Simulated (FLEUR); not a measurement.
# Magnetic state of NaCrO2 from several starts, part 2 of 2

A self-consistent run ends on one state, which hangs on the start. Several orders of NaCrO2 are started in FLEUR and their energies compared.

FLEUR MaX-R8.1; PBEsol with U = 4.4 eV, J = 0.9 eV on Cr d; all-electron FLAPW, Dirac cores, scalar-relativistic bands.

So far, largest spin moment in the muffin-tin sphere (μB): step 2 (order 1, typed as ferro +) 2.83.

### Step 3. Run 2 (antiferro q=(1/2,1/2,1/2) +-)

Another pattern of signs weighs the neighbour shells otherwise.

The cell is doubled to 8 atoms to hold this order. The mesh is halved along the doubled vector, so that both cells sample the same points. The k list default-1 (kpts.xml, not shown) is a Γ-centred 4×8×8 mesh.

Contents of inp.xml:

```
<?xml version="1.0" encoding="UTF-8" standalone="no"?>
<fleurInput fleurInputVersion="0.39">
   <comment>
      NaCrO2
   </comment>
   <calculationSetup>
      <cutoffs Kmax="4.4" Gmax="13.2" GmaxXC="13.2" numbands="0"/>
      <scfLoop itmax="130" minDistance="0.0001" maxIterBroyd="15" imix="Anderson" alpha="0.05" precondParam="0.0" spinf="2.0" sdNocoIR="T"/>
      <coreElectrons ctail="T" frcor="F" kcrel="0" coretail_lmax="0"/>
      <xcFunctional name="PBEs" relativisticCorrections="F"/>
      <magnetism jspins="2"/>
      <soc l_soc="F" theta="0.0" phi="0.0" spav="F"/>
      <expertModes spex="0" secvar="F"/>
      <geometryOptimization l_f="F" forcealpha="1.0" forcemix="BFGS" epsdisp="0.00001" epsforce="0.00001"/>
      <ldaU l_linMix="F" mixParam="0.05" spinf="1.0"/>
   </calculationSetup>
   <cell>
      <bzIntegration valenceElectrons="70.0" mode="hist" fermiSmearingEnergy="0.00293995">
         <kPointListSelection listName="default-1"/>
         <xi:include xmlns:xi="http://www.w3.org/2001/XInclude" href="kpts.xml"> </xi:include>
      </bzIntegration>
      <xi:include xmlns:xi="http://www.w3.org/2001/XInclude" href="sym.xml"> </xi:include>
      <bulkLattice scale="1.0">
         <bravaisMatrix>
            <row-1>    5.6172112228285913     3.2430986639203123    20.1134890188531976</row-1>
            <row-2>   -0.0000002141626617     3.2430986573062706    20.1134889601205096</row-2>
            <row-3>    2.8086055100777321    -1.6215491422505506    20.1134890190043762</row-3>
         </bravaisMatrix>
      </bulkLattice>
   </cell>
   <atomSpecies>
      <species name="Sodium (Na)" element="Na" atomicNumber="11">
         <mtSphere radius="2.8" gridPoints="925" logIncrement="0.012"/>
         <atomicCutoffs lmax="10" lnonsphr="8"/>
         <electronConfig flipSpins="F">
            <coreConfig>(1s1/2)</coreConfig>
            <valenceConfig>(2s1/2) (2p1/2) (2p3/2) (3s1/2)</valenceConfig>
            <stateOccupation state="(3s1/2)" spinUp="0.500000" spinDown="0.500000"/>
         </electronConfig>
         <energyParameters s="3" p="3" d="3" f="4"/>
         <lo type="SCLO" l="0" n="2" eDeriv="0"/>
         <lo type="SCLO" l="1" n="2" eDeriv="0"/>
      </species>
      <species name="Chromium (3.000" element="Cr" atomicNumber="24">
         <mtSphere radius="2.37" gridPoints="783" logIncrement="0.015"/>
         <atomicCutoffs lmax="8" lnonsphr="6"/>
         <electronConfig flipSpins="F">
            <coreConfig>(1s1/2) (2s1/2) (2p1/2) (2p3/2)</coreConfig>
            <valenceConfig>(3s1/2) (3p1/2) (3p3/2) (4s1/2) (3d3/2) (3d5/2)</valenceConfig>
            <stateOccupation state="(4s1/2)" spinUp="0.5" spinDown="0.5"/>
            <stateOccupation state="(3d3/2)" spinUp="1.0" spinDown="1.0"/>
            <stateOccupation state="(3d5/2)" spinUp="3.0" spinDown="0.0"/>
         </electronConfig>
         <energyParameters s="4" p="4" d="3" f="4"/>
         <ldaU l="2" U="4.4" J="0.9" l_amf="F"/>
         <lo type="SCLO" l="0" n="3" eDeriv="0"/>
         <lo type="SCLO" l="1" n="3" eDeriv="0"/>
      </species>
      <species name="Chromium (-3.000" element="Cr" atomicNumber="24">
         <mtSphere radius="2.37" gridPoints="783" logIncrement="0.015"/>
         <atomicCutoffs lmax="8" lnonsphr="6"/>
         <electronConfig flipSpins="F">
            <coreConfig>(1s1/2) (2s1/2) (2p1/2) (2p3/2)</coreConfig>
            <valenceConfig>(3s1/2) (3p1/2) (3p3/2) (4s1/2) (3d3/2) (3d5/2)</valenceConfig>
            <stateOccupation state="(4s1/2)" spinUp="0.5" spinDown="0.5"/>
            <stateOccupation state="(3d3/2)" spinUp="1.0" spinDown="1.0"/>
            <stateOccupation state="(3d5/2)" spinUp="0.0" spinDown="3.0"/>
         </electronConfig>
         <energyParameters s="4" p="4" d="3" f="4"/>
         <ldaU l="2" U="4.4" J="0.9" l_amf="F"/>
         <lo type="SCLO" l="0" n="3" eDeriv="0"/>
         <lo type="SCLO" l="1" n="3" eDeriv="0"/>
      </species>
      <species name="Oxygen (O)" element="O" atomicNumber="8">
         <mtSphere radius="1.34" gridPoints="443" logIncrement="0.024"/>
         <atomicCutoffs lmax="6" lnonsphr="4"/>
         <electronConfig flipSpins="F">
            <coreConfig>(1s1/2)</coreConfig>
            <valenceConfig>(2s1/2) (2p1/2) (2p3/2)</valenceConfig>
            <stateOccupation state="(2p1/2)" spinUp="0.666667" spinDown="0.666667"/>
            <stateOccupation state="(2p3/2)" spinUp="1.333333" spinDown="1.333333"/>
         </electronConfig>
         <energyParameters s="2" p="2" d="3" f="4"/>
      </species>
   </atomSpecies>
   <atomGroups>
      <atomGroup species="Sodium (Na)">
         <relPos label="                   1">-1.000/4.000 1.000/2.000 1.000/2.000</relPos>
         <relPos label="                   2">1.000/4.000 1.000/2.000 1.000/2.000</relPos>
         <force calculate="T" relaxXYZ="TTT"/>
      </atomGroup>
      <atomGroup species="Chromium (3.000">
         <relPos label="                   3">.0000000000 .0000000000 .0000000000</relPos>
         <force calculate="T" relaxXYZ="TTT"/>
      </atomGroup>
      <atomGroup species="Chromium (-3.000">
         <relPos label="                   4">1.000/2.000 .0000000000 .0000000000</relPos>
         <force calculate="T" relaxXYZ="TTT"/>
      </atomGroup>
      <atomGroup species="Oxygen (O)">
         <relPos label="                   5">-.1335981400 .2671962800 .2671962800</relPos>
         <relPos label="                   8">.1335981400 -.2671962800 -.2671962800</relPos>
         <force calculate="T" relaxXYZ="TTT"/>
      </atomGroup>
      <atomGroup species="Oxygen (O)">
         <relPos label="                   6">.3664018600 .2671962800 .2671962800</relPos>
         <relPos label="                   7">-.3664018600 -.2671962800 -.2671962800</relPos>
         <force calculate="T" relaxXYZ="TTT"/>
      </atomGroup>
   </atomGroups>
   <output dos="F" band="F" slice="F">
      <bandDOS minEnergy="-.5*Htr" maxEnergy="0.5*Htr" sigma="0.015" storeEVData="T"/>
      <plotting iplot="0" polar="F">
         <plot TwoD="T" vec1="  1.0  0.0  0.0" vec2="  0.0  1.0  0.0" vec3="  0.0  0.0  1.0" zero="  0.0  0.0  0.0" file="plot"/>
      </plotting>
      <moessbauerParams electricFieldGradient="F" isomerShift="F" coreHyperfine="F" valenceHyperfine="F"/>
   </output>
</fleurInput>
```

Contents of crystal.txt:

```
NaCrO2
&input film=F cartesian=F /
2.97250016799  1.71617390568  10.64360002067
-0.00000011333  1.71617390218  10.64359998959
1.48625003037  -0.85808685245  10.64360002075
1.8897261246
1.0 1.0 1.0

8
11 0.75000000000  0.50000000000  0.50000000000
11 0.25000000000  0.50000000000  0.50000000000
24 0.00000000000  0.00000000000  0.00000000000 : 3.000
24 0.50000000000  0.00000000000  0.00000000000 : -3.000
8 0.86640186000  0.26719628000  0.26719628000
8 0.36640186000  0.26719628000  0.26719628000
8 0.63359814000  0.73280372000  0.73280372000
8 0.13359814000  0.73280372000  0.73280372000

&kpt div1=4 div2=8 div3=8 gamma=T /
```

Command:

```sh
OMP_NUM_THREADS=1 inpgen -f crystal.txt > inpgen.log  # inp.xml is then edited as shown
OMP_NUM_THREADS=1 mpirun -n 4 fleur_MPI > fleur.log
```

The program printed:

```text
[banner, memory and clock lines left out]
Welcome to FLEUR        (www.flapw.de)
      MaX-Release 8.1          (www.max-centre.eu)

 ========== k-point set info ==========
 Selected k-point list: default-1
 k-point list type: mesh
 0 x 0 x 0
 Number of k points: 80

 ------------Calculation Setup---------------------------
 Number of PE/node        :            4
 Number of OMP-threads    :            1
 k-points in parallel     :            4
 pe's per k-point         :            1
 No of k-point loops      :           20
 Eigenvalue solver        :       lapack
 Number of basis functions:          850
 Approximate size of matrices (H+S) per k-point:         0.011 GB
 no density matrix found ... skipping LDA+U
 Reset of history
 Iteration:     1   Distance:      38.94466825 me/bohr^3
 Iteration:     2   Distance:      33.70111251 me/bohr^3
 Iteration:     3   Distance:      28.92620172 me/bohr^3
 Iteration:     4   Distance:      14.63203882 me/bohr^3
 Iteration:     5   Distance:      17.93884316 me/bohr^3
 Iteration:     6   Distance:       2.77482051 me/bohr^3
 Iteration:     7   Distance:       2.60181885 me/bohr^3
 Iteration:     8   Distance:       2.08614527 me/bohr^3
 Iteration:     9   Distance:       1.09293227 me/bohr^3
 Iteration:    10   Distance:       0.25892944 me/bohr^3
 Iteration:    11   Distance:       0.19123791 me/bohr^3
 Iteration:    12   Distance:       0.25225094 me/bohr^3
 Iteration:    13   Distance:       0.13007218 me/bohr^3
 Iteration:    14   Distance:       0.08741292 me/bohr^3
 Iteration:    15   Distance:       0.00908801 me/bohr^3
 Iteration:    16   Distance:       0.00762664 me/bohr^3
 Iteration:    17   Distance:       0.00685752 me/bohr^3
 Iteration:    18   Distance:       0.00266614 me/bohr^3
 Iteration:    19   Distance:       0.00149521 me/bohr^3
 Iteration:    20   Distance:       0.00077082 me/bohr^3
 Iteration:    21   Distance:       0.00017429 me/bohr^3
 Iteration:    22   Distance:       0.00021997 me/bohr^3
 Iteration:    23   Distance:       0.00006404 me/bohr^3

 ********************************************************************
 Run finished successfully
 Stop message:
   all done
 ********************************************************************

--- out.xml (last complete iteration) ---
<iteration numberForCurrentRun="   23" overallNumber="   23">
         [... left out ...]
         <bandgap value="3.6986429335" units="eV"/>
         <sumValenceSingleParticleEnergies value="-21.2642112156" units="Htr"/>
         <FermiEnergy value="0.4599912639" units="Htr"/>
         <valenceDensity>
            <mtCharges spin="1">
               <mtCharge atomType="1" total="4.4268756" s="1.1010795" p="3.1456323" d="0.1113517" f="0.0439929"/>
               <mtCharge atomType="2" total="7.8378448" s="1.1587100" p="3.2167540" d="3.3740837" f="0.0646378"/>
               <mtCharge atomType="3" total="5.0043506" s="1.1349112" p="3.1965019" d="0.5875720" f="0.0612458"/>
               <mtCharge atomType="4" total="2.1264697" s="0.6576471" p="1.4675803" d="0.0011184" f="0.0000971"/>
               <mtCharge atomType="5" total="2.1436199" s="0.6568434" p="1.4837424" d="0.0026204" f="0.0003461"/>
            </mtCharges>
            <mtCharges spin="2">
               <mtCharge atomType="1" total="4.4268756" s="1.1010795" p="3.1456323" d="0.1113517" f="0.0439929"/>
               <mtCharge atomType="2" total="5.0043506" s="1.1349112" p="3.1965019" d="0.5875720" f="0.0612458"/>
               <mtCharge atomType="3" total="7.8378448" s="1.1587100" p="3.2167540" d="3.3740837" f="0.0646378"/>
               <mtCharge atomType="4" total="2.1436199" s="0.6568434" p="1.4837424" d="0.0026204" f="0.0003461"/>
               <mtCharge atomType="5" total="2.1264697" s="0.6576471" p="1.4675803" d="0.0011184" f="0.0000971"/>
            </mtCharges>
            <spinDependentCharge spin="1" total="35.0000000" interstitial="4.7638744" mtSpheres="30.2361256"/>
            <spinDependentCharge spin="2" total="35.0000000" interstitial="4.7638744" mtSpheres="30.2361256"/>
            <totalCharge value="70.0000000000"/>
         </valenceDensity>
         [... left out ...]
         <magneticMomentsInMTSpheres units="muBohr">
            <globalMagMoment atomType="1" vec="0.00000   0.00000   0.00000"/>
            <localMagMoment atomType="1" vec="0.00000   0.00000   0.00000"/>
            <globalMagMoment atomType="2" vec="0.00000   0.00000   2.83349"/>
            <localMagMoment atomType="2" vec="0.00000   0.00000   2.83349"/>
            <globalMagMoment atomType="3" vec="0.00000   0.00000  -2.83349"/>
            <localMagMoment atomType="3" vec="0.00000   0.00000  -2.83349"/>
            <globalMagMoment atomType="4" vec="0.00000   0.00000  -0.01715"/>
            <localMagMoment atomType="4" vec="0.00000   0.00000  -0.01715"/>
            <globalMagMoment atomType="5" vec="0.00000   0.00000   0.01715"/>
            <localMagMoment atomType="5" vec="0.00000   0.00000   0.01715"/>
         </magneticMomentsInMTSpheres>
         [... left out ...]
         <totalEnergy value="    -2723.9284873092" units="Htr">
            <sumOfEigenvalues value="    -1510.9746451985">
               <coreElectrons value="-1489.7104339829"/>
               <valenceElectrons value="-21.2642112156"/>
            </sumOfEigenvalues>
            <densityCoulombPotentialIntegral value="-4053.0051652634"/>
            <densityEffectivePotentialIntegral value="-4257.8141587964"/>
            <chargeDenXCDenIntegral value="-156.8123117154"/>
            <FockExchangeEnergyValence value="0.0000000000"/>
            <FockExchangeEnergyCore value="0.0000000000"/>
         [... left out ...]
            <dftUCorrection value="-0.3985360012"/>
            <tkbTimesEntropy value="0.0000000000"/>
            <freeEnergy value="-2723.9284873092"/>
            <extrapolationTo0K value="-2723.9284873092"/>
         </totalEnergy>
         [... left out ...]
         <ldaUDensityMatrixConvergence>
            <distance spin="1" distance="0.000001"/>
            <distance spin="2" distance="0.000001"/>
         </ldaUDensityMatrixConvergence>
         <densityConvergence units="me/bohr^3">
            <chargeDensity spin="1" distance="0.0000362909"/>
            <chargeDensity spin="2" distance="0.0000362870"/>
            <overallChargeDensity distance="0.0000640394"/>
            <spinDensity distance="0.0000341541"/>
         </densityConvergence>
      </iteration>
```

It took 5.1 min on 4 MPI ranks of AMD EPYC 9R45, shared host; peak memory 0.99 GiB.

Spin moment in the muffin-tin sphere by atom:

```csv
atom,spin moment in the muffin-tin sphere (μB)
Na1,0.00
Na2,0.00
Cr3,2.83
Cr4,-2.83
O5,-0.02
O6,0.02
O7,0.02
O8,-0.02
```

Read from the output:

```
free energy                                                       : -74121.8702 eV
program's band gap on this mesh (in a metal only a level spacing) : 3.699 eV
magnetization                                                     : 0 μB
final state                                                       : antiferromagnetic
```

It lies 0.115 meV a seeded atom under the first start, and its largest moment is 2.83 μB against 2.83 μB.

### Step 4. Order 3, typed as antiferro q=(0,0,1/2) +-

An opposed order shows whether neighbours prefer unlike signs.

The cell is doubled to 8 atoms to hold this order. The mesh is halved along the doubled vector, so that both cells sample the same points. The k list default-1 (kpts.xml, not shown) is a Γ-centred 8×8×4 mesh.

Changes to inp.xml since step 3:

```diff
@@ -24,5 +24,5 @@
          <bravaisMatrix>
-            <row-1>    5.6172112228285913     3.2430986639203123    20.1134890188531976</row-1>
-            <row-2>   -0.0000002141626617     3.2430986573062706    20.1134889601205096</row-2>
-            <row-3>    2.8086055100777321    -1.6215491422505506    20.1134890190043762</row-3>
+            <row-1>    2.8086054526867499     1.6215494210796402    10.0567444898962783</row-1>
+            <row-2>   -2.8086054526867499     1.6215494210796402    10.0567444898962783</row-2>
+            <row-3>    0.0000000000000000    -6.4861976843185607    20.1134889797925567</row-3>
          </bravaisMatrix>
@@ -87,4 +87,4 @@
       <atomGroup species="Sodium (Na)">
-         <relPos label="                   1">-1.000/4.000 1.000/2.000 1.000/2.000</relPos>
-         <relPos label="                   2">1.000/4.000 1.000/2.000 1.000/2.000</relPos>
+         <relPos label="                   1">1.000/2.000 1.000/2.000 1.000/4.000</relPos>
+         <relPos label="                   2">1.000/2.000 1.000/2.000 -1.000/4.000</relPos>
          <force calculate="T" relaxXYZ="TTT"/>
@@ -96,3 +96,3 @@
       <atomGroup species="Chromium (-3.000">
-         <relPos label="                   4">1.000/2.000 .0000000000 .0000000000</relPos>
+         <relPos label="                   4">.0000000000 .0000000000 1.000/2.000</relPos>
          <force calculate="T" relaxXYZ="TTT"/>
@@ -100,4 +100,4 @@
       <atomGroup species="Oxygen (O)">
-         <relPos label="                   5">-.1335981400 .2671962800 .2671962800</relPos>
-         <relPos label="                   8">.1335981400 -.2671962800 -.2671962800</relPos>
+         <relPos label="                   5">.2671962800 .2671962800 .1335981400</relPos>
+         <relPos label="                   8">-.2671962800 -.2671962800 -.1335981400</relPos>
          <force calculate="T" relaxXYZ="TTT"/>
@@ -105,4 +105,4 @@
       <atomGroup species="Oxygen (O)">
-         <relPos label="                   6">.3664018600 .2671962800 .2671962800</relPos>
-         <relPos label="                   7">-.3664018600 -.2671962800 -.2671962800</relPos>
+         <relPos label="                   6">.2671962800 .2671962800 -.3664018600</relPos>
+         <relPos label="                   7">-.2671962800 -.2671962800 .3664018600</relPos>
          <force calculate="T" relaxXYZ="TTT"/>
```

Contents of crystal.txt:

```
NaCrO2
&input film=F cartesian=F /
1.48625000000  0.85808700000  5.32180000000
-1.48625000000  0.85808700000  5.32180000000
0.00000000000  -3.43234800000  10.64360000000
1.8897261246
1.0 1.0 1.0

8
11 0.50000000000  0.50000000000  0.25000000000
11 0.50000000000  0.50000000000  0.75000000000
24 0.00000000000  0.00000000000  0.00000000000 : 3.000
24 0.00000000000  0.00000000000  0.50000000000 : -3.000
8 0.26719628000  0.26719628000  0.13359814000
8 0.26719628000  0.26719628000  0.63359814000
8 0.73280372000  0.73280372000  0.36640186000
8 0.73280372000  0.73280372000  0.86640186000

&kpt div1=8 div2=8 div3=4 gamma=T /
```

The program printed:

```text
[banner, memory and clock lines left out]
Welcome to FLEUR        (www.flapw.de)
      MaX-Release 8.1          (www.max-centre.eu)

 ========== k-point set info ==========
 Selected k-point list: default-1
 k-point list type: mesh
 0 x 0 x 0
 Number of k points: 80

 [... set-up left out ...]
 no density matrix found ... skipping LDA+U
 Reset of history
 Iteration:     1   Distance:      39.44245382 me/bohr^3
 Iteration:     2   Distance:      33.92786779 me/bohr^3
 Iteration:     3   Distance:      29.05154366 me/bohr^3
 Iteration:     4   Distance:      15.26380008 me/bohr^3
[...]
[... left out ...]
            <freeEnergy value="-2723.9299424037"/>
            <extrapolationTo0K value="-2723.9299424037"/>
         </totalEnergy>
         [... left out ...]
         <ldaUDensityMatrixConvergence>
            <distance spin="1" distance="0.000004"/>
            <distance spin="2" distance="0.000004"/>
         </ldaUDensityMatrixConvergence>
         <densityConvergence units="me/bohr^3">
            <chargeDensity spin="1" distance="0.0000394106"/>
            <chargeDensity spin="2" distance="0.0000393728"/>
            <overallChargeDensity distance="0.0000713346"/>
            <spinDensity distance="0.0000334394"/>
         </densityConvergence>
      </iteration>
```

Wall time 3 min (4 MPI ranks); peak memory 0.77 GiB; 12 min of CPU time.

Spin moment in the muffin-tin sphere by atom:

```csv
atom,spin moment in the muffin-tin sphere (μB)
Na1,0.00
Na2,0.00
Cr3,2.78
Cr4,-2.78
O5,0.01
O6,-0.01
O7,-0.01
O8,0.01
```

Numbers from this step:

```yaml
free_energy: -74121.9098 eV
program_s_band_gap_on_this_mesh_in_a_metal_only_a_level_spacing: 3.695 eV
magnetization: 0 μB
final_state: antiferromagnetic
```

It lies 19.9 meV a seeded atom under the first start, and its largest moment is 2.78 μB against 2.83 μB.

### Step 5. Ranking

Free energies are divided by the number of seeded atoms, so that cells of unlike size compare. Wavevectors q in the names are fractions of the primitive cell's reciprocal vectors.

Orders:

```csv
start,final state,typed order kept,energy over the lowest (meV a seeded atom),largest sphere moment (μB),net moment (μB a primitive cell),mesh matched,CPU time (s)
ferro +,ferromagnetic,yes,19.91,2.834,3,yes,146.2
"antiferro q=(1/2,1/2,1/2) +-",antiferromagnetic,yes,19.8,2.833,0,yes,1223
"antiferro q=(0,0,1/2) +-",antiferromagnetic,yes,0,2.784,0,yes,709
```

### Step 6. What came out

```
lowest state found       : antiferromagnetic (typed antiferro q=(0,0,1/2) +-)
largest site spin moment : 2.78 μB
next finished state      : antiferromagnetic, 19.8 meV a seeded atom higher
```

What this shows: The lowest state found is antiferromagnetic, reached from the start antiferro q=(0,0,1/2) +-, with moments up to 2.78 μB. The next finished state costs 20 meV a seeded atom. Only 3 starts were tried; other patterns of signs, canted and longer-period orders were not.

[Logs and program files are shortened in this print: banners, set-up blocks, solver, clock and traceback lines can be left out without a mark of their own.]

[Logs are printed without paths, hosts, clocks, repeated set-up lines and the standing remarks that a program may print on its own settings, such as how far it seeks lower states.]

[Hosts, paths, dates, database ids (printed as entryN), source tags and the programs' standing remarks are cut or masked in the printed files.]

[Where a cell is said to come from a database of computed structures, the database is the Materials Project.]
